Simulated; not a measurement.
**Bi_Al (0) in a 80-atom cell of Al2O3 (R-3c)**

How does the lattice of Al2O3 (R-3c) respond to Bi_Al at charge 0, and which states lie at the filling edge? The model is a cell of 80 host atoms with 1 Al taken out and 1 Bi put in.

Calculated with an electronic-structure code; plane-wave PAW DFT, PBEsol; relaxation and single points of a defect supercell.

## Step 1: The structure

The cell holds 80 atoms: 31 Al, 1 Bi and 48 O. Its edges and angles: a = 10.278 Å, b = 10.278 Å, c = 10.278 Å, α = 55.3°, β = 55.3°, γ = 55.3°. It derives from Al2O3 (space group R-3c). Nearest the centre at fractional (0.426, 0.426, 0.426): Bi2 at 0.00 Å, O49 at 1.86 Å, O20 at 1.86 Å, O26 at 1.86 Å, O47 at 1.97 Å, O25 at 1.97 Å, O18 at 1.97 Å, Al1 at 2.66 Å.

The host's dielectric constants go in as inputs: (3.29, 3.29, 3.26) for the electrons alone, (9.66, 9.66, 11.75) with the ions, from a response run on this crystal (DFPT, PBEsol) at that run's own cell.

The cell's shortest repeat is 9.5 Å.

## Step 2: Relaxation, PBEsol

Each atom starts 0.05 Å or so off its site in a random direction: a symmetric start keeps its symmetry, and would miss off-centre moves and Jahn–Teller distortions. Forces are taken at one point at (¼, ¼, ¼).

Contents of q0.relax/input.yaml:

```yaml
crystal:
  lattice:
    - [4.77330533, 2.75586912, 8.67524507]
    - [-4.77330533, 2.75586912, 8.67524507]
    - [0.0, -5.51173823, 8.67524507]
  atoms:
    - { symbol: Al, position: [0.3239766, 0.3239766, 0.3239766] }
    - { symbol: Bi, position: [0.4260234, 0.4260234, 0.4260234] }
    - { symbol: Al, position: [0.0739766, 0.0739766, 0.0739766] }
    - { symbol: Al, position: [0.1760234, 0.1760234, 0.1760234] }
    - { symbol: O, position: [0.22208415, 0.02791585, 0.375] }
    - { symbol: O, position: [0.47208415, 0.125, 0.27791585] }
    - { symbol: O, position: [0.02791585, 0.375, 0.22208415] }
    - { symbol: O, position: [0.375, 0.22208415, 0.02791585] }
    - { symbol: O, position: [0.125, 0.27791585, 0.47208415] }
    - { symbol: O, position: [0.27791585, 0.47208415, 0.125] }
    - { symbol: Al, position: [0.3239766, 0.3239766, 0.8239766] }
    - { symbol: Al, position: [0.4260234, 0.4260234, 0.9260234] }
    - { symbol: Al, position: [0.0739766, 0.0739766, 0.5739766] }
    - { symbol: Al, position: [0.1760234, 0.1760234, 0.6760234] }
    - { symbol: O, position: [0.22208415, 0.02791585, 0.875] }
    - { symbol: O, position: [0.47208415, 0.125, 0.77791585] }
    - { symbol: O, position: [0.02791585, 0.375, 0.72208415] }
    - { symbol: O, position: [0.375, 0.22208415, 0.52791585] }
    - { symbol: O, position: [0.125, 0.27791585, 0.97208415] }
    - { symbol: O, position: [0.27791585, 0.47208415, 0.625] }
    - { symbol: Al, position: [0.3239766, 0.8239766, 0.3239766] }
    - { symbol: Al, position: [0.4260234, 0.9260234, 0.4260234] }
    - { symbol: Al, position: [0.0739766, 0.5739766, 0.0739766] }
    - { symbol: Al, position: [0.1760234, 0.6760234, 0.1760234] }
    - { symbol: O, position: [0.22208415, 0.52791585, 0.375] }
    - { symbol: O, position: [0.47208415, 0.625, 0.27791585] }
    - { symbol: O, position: [0.02791585, 0.875, 0.22208415] }
    - { symbol: O, position: [0.375, 0.72208415, 0.02791585] }
    - { symbol: O, position: [0.125, 0.77791585, 0.47208415] }
    - { symbol: O, position: [0.27791585, 0.97208415, 0.125] }
    - { symbol: Al, position: [0.3239766, 0.8239766, 0.8239766] }
    - { symbol: Al, position: [0.4260234, 0.9260234, 0.9260234] }
    - { symbol: Al, position: [0.0739766, 0.5739766, 0.5739766] }
    - { symbol: Al, position: [0.1760234, 0.6760234, 0.6760234] }
    - { symbol: O, position: [0.22208415, 0.52791585, 0.875] }
    - { symbol: O, position: [0.47208415, 0.625, 0.77791585] }
    - { symbol: O, position: [0.02791585, 0.875, 0.72208415] }
    - { symbol: O, position: [0.375, 0.72208415, 0.52791585] }
    - { symbol: O, position: [0.125, 0.77791585, 0.97208415] }
    - { symbol: O, position: [0.27791585, 0.97208415, 0.625] }
    - { symbol: Al, position: [0.8239766, 0.3239766, 0.3239766] }
    - { symbol: Al, position: [0.9260234, 0.4260234, 0.4260234] }
    - { symbol: Al, position: [0.5739766, 0.0739766, 0.0739766] }
    - { symbol: Al, position: [0.6760234, 0.1760234, 0.1760234] }
    - { symbol: O, position: [0.72208415, 0.02791585, 0.375] }
    - { symbol: O, position: [0.97208415, 0.125, 0.27791585] }
    - { symbol: O, position: [0.52791585, 0.375, 0.22208415] }
    - { symbol: O, position: [0.875, 0.22208415, 0.02791585] }
    - { symbol: O, position: [0.625, 0.27791585, 0.47208415] }
    - { symbol: O, position: [0.77791585, 0.47208415, 0.125] }
    - { symbol: Al, position: [0.8239766, 0.3239766, 0.8239766] }
    - { symbol: Al, position: [0.9260234, 0.4260234, 0.9260234] }
    - { symbol: Al, position: [0.5739766, 0.0739766, 0.5739766] }
    - { symbol: Al, position: [0.6760234, 0.1760234, 0.6760234] }
    - { symbol: O, position: [0.72208415, 0.02791585, 0.875] }
    - { symbol: O, position: [0.97208415, 0.125, 0.77791585] }
    - { symbol: O, position: [0.52791585, 0.375, 0.72208415] }
    - { symbol: O, position: [0.875, 0.22208415, 0.52791585] }
    - { symbol: O, position: [0.625, 0.27791585, 0.97208415] }
    - { symbol: O, position: [0.77791585, 0.47208415, 0.625] }
    - { symbol: Al, position: [0.8239766, 0.8239766, 0.3239766] }
    - { symbol: Al, position: [0.9260234, 0.9260234, 0.4260234] }
    - { symbol: Al, position: [0.5739766, 0.5739766, 0.0739766] }
    - { symbol: Al, position: [0.6760234, 0.6760234, 0.1760234] }
    - { symbol: O, position: [0.72208415, 0.52791585, 0.375] }
    - { symbol: O, position: [0.97208415, 0.625, 0.27791585] }
    - { symbol: O, position: [0.52791585, 0.875, 0.22208415] }
    - { symbol: O, position: [0.875, 0.72208415, 0.02791585] }
    - { symbol: O, position: [0.625, 0.77791585, 0.47208415] }
    - { symbol: O, position: [0.77791585, 0.97208415, 0.125] }
    - { symbol: Al, position: [0.8239766, 0.8239766, 0.8239766] }
    - { symbol: Al, position: [0.9260234, 0.9260234, 0.9260234] }
    - { symbol: Al, position: [0.5739766, 0.5739766, 0.5739766] }
    - { symbol: Al, position: [0.6760234, 0.6760234, 0.6760234] }
    - { symbol: O, position: [0.72208415, 0.52791585, 0.875] }
    - { symbol: O, position: [0.97208415, 0.625, 0.77791585] }
    - { symbol: O, position: [0.52791585, 0.875, 0.72208415] }
    - { symbol: O, position: [0.875, 0.72208415, 0.52791585] }
    - { symbol: O, position: [0.625, 0.77791585, 0.97208415] }
    - { symbol: O, position: [0.77791585, 0.97208415, 0.625] }
  host:
    repeats: [2, 2, 2]
    atoms:
      - { symbol: Al, position: [0.6479532, 0.6479532, 0.6479532] }
      - { symbol: Al, position: [0.8520468, 0.8520468, 0.8520468] }
      # ... 8 more atoms of the perfect host
basis:
  ecutwfc: 420
  xc_grid: 2
hamiltonian:
  xc: pbesol
  pseudopotentials: { kind: paw, paw: { folder: soft_1 }, xc_functional: pbe }
kpoints:
  mp_grid: { grid: [1, 1, 1], shift: [0.25, 0.25, 0.25] }
scf:
  occupations: { method: fixed }
  max_iter: 100
output:
  forces: true
  charged_corrections:
    epsilon: [3.29, 3.29, 3.26]
    static_epsilon: [9.66, 9.66, 11.75]
    defect_position: [0.426023, 0.426023, 0.426023]
relax:
  f_tol: 0.02
  max_steps: 80
  random_displacement: { amplitude: 0.05, seed: 4570 }
checkpoint:
  write: "../q0.relax.run"
  compress: false
  write_wavefunctions: true
  write_every: 100000
```

Started as:

```
$ dft run input.yaml --threads 4 --pin off --max-ram 7536MiB --backend cpu --events-out ev --progress --plain --runs-dir out
```

Numbers of over 12 decimals in the logs are rounded to 6 here.

Log:

```text
[... repeated set-up lines and file paths are left out, and long positions are rounded to six places ...]
Engine: dft, x86_64-unknown-linux-gnu
Pseudopotentials: kind: paw
Pseudopotential: Al, paw, valence charge 3, recommended cutoff 420 eV (normal), soft_1/Al.paw
Pseudopotential: Bi, paw, valence charge 15, recommended cutoff 420 eV (normal), soft_1/Bi.paw
Pseudopotential: O, paw, valence charge 6, recommended cutoff 420 eV (normal), soft_1/O.paw
Functional definition: PBEsol
  exchange = pbesol_x
  correlation = pbesol_c
Crystal: 80 atoms, lattice volume = 684.717 Å³
Basis set: ecut = 420 eV, 13355 PW (Γ), exchange–correlation on 144×144×144 points (8 copies of the dense FFT grid, shifted against one another)
Bands: 278, of which v1, the nominal top of the filled ones, is band 198 counted from 1 (197 counted from 0)
Symmetry: 1 space group operations
k-points: 1
Non-local potential: Al, projectors of the file, l = 0: 2, l = 1: 2, l = 2: 1
Non-local potential: Bi, projectors of the file, l = 0: 2, l = 1: 2, l = 2: 2, l = 3: 1
Non-local potential: O, projectors of the file, l = 0: 2, l = 1: 2, l = 2: 1
PAW form: soft (Blöchl's): semilocal exchange-correlation on the pseudo side does not see the compensation charge
PAW frozen core: Al, regenerated for the run's functional, and the local potential with it (the file was generated under x = pbe(κ = 0.804, μ = 0.219515), c = pbe(β = 0.066725))
PAW frozen core: Bi, regenerated for the run's functional, and the local potential with it (the file was generated under x = pbe(κ = 0.804, μ = 0.219515), c = pbe(β = 0.066725))
PAW frozen core: O, regenerated for the run's functional, and the local potential with it (the file was generated under x = pbe(κ = 0.804, μ = 0.219515), c = pbe(β = 0.066725))
PAW one-centre angular grid: Al, 110 points (default); XC on 64 Gauss nodes
PAW one-centre angular grid: Bi, 590 points (default); XC on 64 Gauss nodes
PAW one-centre angular grid: O, 110 points (default); XC on 64 Gauss nodes
Initial density: superposition of atomic densities (chi_scale 0.1, normalization cell, long waves kept (reshape's long-wave potential 0.34 eV rms))
Initial wavefunctions: pseudopotential atomic-orbital guess
Functional: x = pbesol(κ = 0.804, μ = 0.123457), c = pbesol(β = 0.046)
SCF iter   1: F=—  HF=-55558.696479 eV  |F-HF|=—  |Δ(HF+E_count)|=         —  Δρ=1.20e-1  dr2=9.61e1  ethr=3.10e-3  ⟨swp⟩=5.0  Hψ=906  notcnv=0  defer=75
preconditioner: auto → Resta (q_TF=auto, 2.490 Å⁻¹)  ε∞=3.3  [insulator: Δε(μ)=3.024 eV  Ē_g=18.558 eV  n_scr=174 (ndim 8)  ℏωp=28.1 eV  f_vac=0.000  ε∞_Penn≈3.3]
SCF iter   2: F=—  HF=-55532.592218 eV  |F-HF|=—  |Δ(HF+E_count)|=    2.61e1  Δρ=4.13e-2  dr2=6.46e0  ethr=3.10e-3  ⟨swp⟩=3.0  Hψ=494  notcnv=0  defer=78
SCF iter   3: F=—  HF=-55531.095830 eV  |F-HF|=—  |Δ(HF+E_count)|=    1.50e0  Δρ=1.99e-2  dr2=1.58e0  ethr=1.63e-3  ⟨swp⟩=2.0  Hψ=289  notcnv=0  defer=78
SCF iter   4: F=—  HF=-55530.805406 eV  |F-HF|=—  |Δ(HF+E_count)|=   2.90e-1  Δρ=3.14e-3  dr2=6.37e-2  ethr=3.99e-4  ⟨swp⟩=3.0  Hψ=393  notcnv=0  defer=78
SCF iter   5: F=—  HF=-55530.800667 eV  |F-HF|=—  |Δ(HF+E_count)|=   4.74e-3  Δρ=1.32e-3  dr2=1.09e-2  ethr=1.61e-5  ⟨swp⟩=3.0  Hψ=405  notcnv=0  defer=78
SCF iter   6: F=—  HF=-55530.800681 eV  |F-HF|=—  |Δ(HF+E_count)|=   1.49e-5  Δρ=4.03e-4  dr2=8.01e-4  ethr=2.76e-6  ⟨swp⟩=2.0  Hψ=433  notcnv=0  defer=78
SCF iter   7: F=—  HF=-55530.801711 eV  |F-HF|=—  |Δ(HF+E_count)|=   1.03e-3  Δρ=1.50e-4  dr2=1.28e-4  ethr=2.02e-7  ⟨swp⟩=2.0  Hψ=349  notcnv=0  defer=78
SCF iter   8: F=—  HF=-55530.801742 eV  |F-HF|=—  |Δ(HF+E_count)|=   3.10e-5  Δρ=5.49e-5  dr2=1.93e-5  ethr=3.23e-8  ⟨swp⟩=2.0  Hψ=400  notcnv=0  defer=78
SCF iter   9: F=-55530.801743 eV  HF=-55530.801742 eV  |F-HF|=6.03e-8  |Δ(HF+E_count)|=   9.10e-7  Δρ=1.10e-5  dr2=8.64e-7  ethr=2.53e-9  ⟨swp⟩=5.0  Hψ=824  notcnv=0
SCF 1 converged in 9 iterations: F = -55530.801743 eV  dr2 = 8.64e-7
  greatest PAW one-centre occupation: 0.998 electrons in one spin orbital (limit 2), on the Bi atom at site 1 (counted from 0), in its partial waves of l = 2
relax step   1: F+E_penalty+E_count = -55530.80174256 eV  Δ(F+E_penalty+E_count) = +0.000e0 eV  max|allowed force component| = 1.121e1 eV/Å  Δτ_max = 0.0000 Å  (9 SCF iters, dr2 threshold 1.00e-5 eV, accepted)
[... the SCF cycles and remarks between the steps are left out from here to the last step ...]
relax step   2: F+E_penalty+E_count = -55539.00680729 eV  Δ(F+E_penalty+E_count) = -8.205e0 eV  max|allowed force component| = 4.900e0 eV/Å  Δτ_max = 0.1980 Å  (6 SCF iters, dr2 threshold 1.00e-4 eV, accepted)
relax step   3: F+E_penalty+E_count = -55542.15825938 eV  Δ(F+E_penalty+E_count) = -3.151e0 eV  max|allowed force component| = 1.286e0 eV/Å  Δτ_max = 0.2000 Å  (6 SCF iters, dr2 threshold 1.00e-4 eV, accepted)
relax step   4: F+E_penalty+E_count = -55542.51873057 eV  Δ(F+E_penalty+E_count) = -3.605e-1 eV  max|allowed force component| = 1.061e-1 eV/Å  Δτ_max = 0.1249 Å  (6 SCF iters, dr2 threshold 1.00e-4 eV, accepted)
relax step   5: F+E_penalty+E_count = -55542.52472025 eV  Δ(F+E_penalty+E_count) = -5.990e-3 eV  max|allowed force component| = 2.662e-2 eV/Å  Δτ_max = 0.0127 Å  (6 SCF iters, dr2 threshold 7.04e-7 eV, accepted)
SCF iter   1: F=—  HF=-55542.524596 eV  |F-HF|=—  |Δ(HF+E_count)|=         —  Δρ=1.39e-4  dr2=1.88e-4  ethr=5.02e-7  ⟨swp⟩=4.0  Hψ=543  notcnv=0  defer=78
SCF iter   2: F=—  HF=-55542.524556 eV  |F-HF|=—  |Δ(HF+E_count)|=   4.04e-5  Δρ=7.04e-5  dr2=4.73e-5  ethr=4.74e-8  ⟨swp⟩=2.0  Hψ=482  notcnv=0  defer=75
SCF iter   3: F=—  HF=-55542.525013 eV  |F-HF|=—  |Δ(HF+E_count)|=   4.57e-4  Δρ=2.73e-5  dr2=4.24e-6  ethr=1.19e-8  ⟨swp⟩=2.0  Hψ=397  notcnv=0  defer=75
SCF iter   4: F=—  HF=-55542.525012 eV  |F-HF|=—  |Δ(HF+E_count)|=   9.39e-7  Δρ=8.83e-6  dr2=4.60e-7  ethr=1.07e-9  ⟨swp⟩=2.0  Hψ=378  notcnv=0  defer=75
SCF iter   5: F=-55542.525012 eV  HF=-55542.525012 eV  |F-HF|=1.65e-8  |Δ(HF+E_count)|=   9.24e-8  Δρ=2.18e-6  dr2=3.40e-8  ethr=2.53e-11  ⟨swp⟩=4.0  Hψ=790  notcnv=0
SCF 6 converged in 5 iterations: F = -55542.525012 eV  dr2 = 3.40e-8
relax step   6: F+E_penalty+E_count = -55542.52501217 eV  Δ(F+E_penalty+E_count) = -2.919e-4 eV  max|allowed force component| = 5.013e-3 eV/Å  Δτ_max = 0.0018 Å  (5 SCF iters, accepted)
NSCF: frozen V_eff on 1 k-points
the band table was solved once a step of the walk had ended and its energy, with any forces and stress, was formed, with the checks that follow a solve (1415 applications of the Hamiltonian). They found nothing against the state; [...]
SCF converged after 5 iterations
Free energy (F): -55542.525012 eV
Harris-Foulkes:  -55542.525012 eV  (|F-HF|=1.65e-8)
Internal energy: -55542.525012 eV  (E = F + TS)
E sigma→0 (E₀):  -55542.525012 eV
Fermi energy:    9.730641 eV
--- Per-component energies (eV) ---
  E_band       = 495.911080
  E_kinetic    = 9347.675005
  E_local      = -16869.319936  (includes V_loc(G=0)·N_el)
  E_nonlocal   = 3237.067511
  E_hartree    = 6412.958360
  E_xc         = -4803.170465
  E_vxc        = -5528.611548  (∫ρ·V_xc dr)
  E_paw        = -32232.153148  (= ΣΔE_a)
  E_vpaw       = -2516.853229  (= ΣTr[D̂ρ^β])
  E_aug_tail   = 0.038284  (compensation charges beyond the density's cutoff)
  E_ewald      = -20637.997549
  E_core_change = 2.376925  (= ΣΔE_core)
  E_smearing   = -0.000000  (= −TS)
  E_closure    = -0.000000  (closes the sum)
  Σ components = -55542.525012   (vs F -55542.525012, Δ=0.00e0)
--- Forces (eV/Å), atoms counted from 1 ---
  atom   1  Al    -0.00033109     0.00023823     0.00047126
  atom   2  Bi     0.00004526     0.00057100     0.00501354
  [... 15 atoms left out ...]
  atom  18  O      0.00040127    -0.00153368    -0.00364266
  [... 1 atom left out ...]
  atom  20  O      0.00045020     0.00070447     0.00074942
  [... 4 atoms left out ...]
  atom  25  O     -0.00140142     0.00023397    -0.00341409
  atom  26  O     -0.00003179    -0.00085111     0.00105222
  [... 20 atoms left out ...]
  atom  47  O      0.00056240     0.00090836    -0.00316681
  [... 1 atom left out ...]
  atom  49  O     -0.00023897     0.00137734     0.00128981
  [... 3 atoms left out ...]
  atom  53  Al     0.00305997    -0.00066419     0.00281827
  [... 9 atoms left out ...]
  atom  63  Al    -0.00062039     0.00277488     0.00317151
  [... 17 atoms left out ...]
  max |Σ_I F_I| component: 2.04e-5 eV/Å
--- Band table (eV) ---
  k-point 0: bands = ["-12.6482", "-12.6481", "-12.5267", "-12.3751", [... 270 left out ...] "20.9530", "20.9561", "20.9749", "21.1286"]
--- Relaxed structure (6 steps of the walk, 6 accepted, 0 SCFs on fresh bases) ---
  F+E_penalty+E_count = -55542.52501217 eV   max|allowed force component| = 5.013e-3 eV/Å
  atoms:
    - { symbol: Al, position: [0.325958, 0.325387, 0.325824] }
    - { symbol: Bi, position: [0.440600, 0.440042, 0.440486] }
    [... 15 atoms left out ...]
    - { symbol: O, position: [0.380173, 0.206891, 0.529452] }
    [... 1 atom left out ...]
    - { symbol: O, position: [0.235564, 0.470832, 0.670432] }
    [... 4 atoms left out ...]
    - { symbol: O, position: [0.207456, 0.529013, 0.380040] }
    - { symbol: O, position: [0.471407, 0.669987, 0.235432] }
    [... 20 atoms left out ...]
    - { symbol: O, position: [0.529582, 0.379599, 0.207328] }
    [... 1 atom left out ...]
    - { symbol: O, position: [0.670541, 0.234992, 0.471298] }
    [... 3 atoms left out ...]
    - { symbol: Al, position: [0.581108, 0.062272, 0.574995] }
    [... 9 atoms left out ...]
    - { symbol: Al, position: [0.575117, 0.580538, 0.062715] }
    [... 17 atoms left out ...]
```

Elapsed: 60 s, on 4 threads of Intel Xeon Platinum 8259CL at 2.50GHz (Skylake/Cascade Lake), shared host; peak memory 1.5 GiB.

The steps of the relaxation:

```
step  energy less that of the first step (eV)  largest force component (eV/Å)
   1                                   0.0000                         11.2147
   2                                  -8.2051                          4.8999
   3                                 -11.3565                          1.2859
   4                                 -11.7170                          0.1061
   5                                 -11.7230                          0.0266
   6                                 -11.7233                          0.0050
```

The atoms that moved most (Å, from the sites as typed, ahead of the random displacement, the mean shift of all atoms taken out):

```
atom      dx      dy      dz  length
 O26  -0.221   0.357   0.015   0.420
 O20  -0.199  -0.370   0.015   0.420
 O49   0.420   0.012   0.015   0.420
 Bi2   0.000   0.000   0.373   0.373
 O47  -0.017   0.099  -0.075   0.125
 O25  -0.078  -0.064  -0.075   0.125
 O18   0.094  -0.035  -0.075   0.125
 O80   0.094  -0.040  -0.024   0.105
```

The largest force component ends at 0.0050 eV/Å, within the tolerance of 0.02 eV/Å. The energy fell by 11.72 eV, counted from the randomly displaced start.

Neighbours of Bi2 at the end:

```
atom  distance (Å)
 O20         2.134
 O49         2.134
 O26         2.134
 O18         2.349
 O25         2.349
 O47         2.349
Al33         2.977
Al53         2.977
Al63         2.977
 Al1         2.984
 O38         3.036
 O65         3.036
 O57         3.036
```

(Continued in part 2 of 2.)

[Logs are printed without paths, hosts, clocks, repeated set-up lines and the standing remarks that a program may print on its own settings, such as how far it seeks lower states.]

[Hosts, paths, dates, database ids (printed as entryN), source tags and the programs' standing remarks are cut or masked in the printed files.]

[A defect's name tells the site on which it was built; relaxed atoms can leave that site.]

[For some hosts the program warned that the k-mesh of the response run may be too coarse for force constants and the static dielectric constant; such warnings are not shown here.]
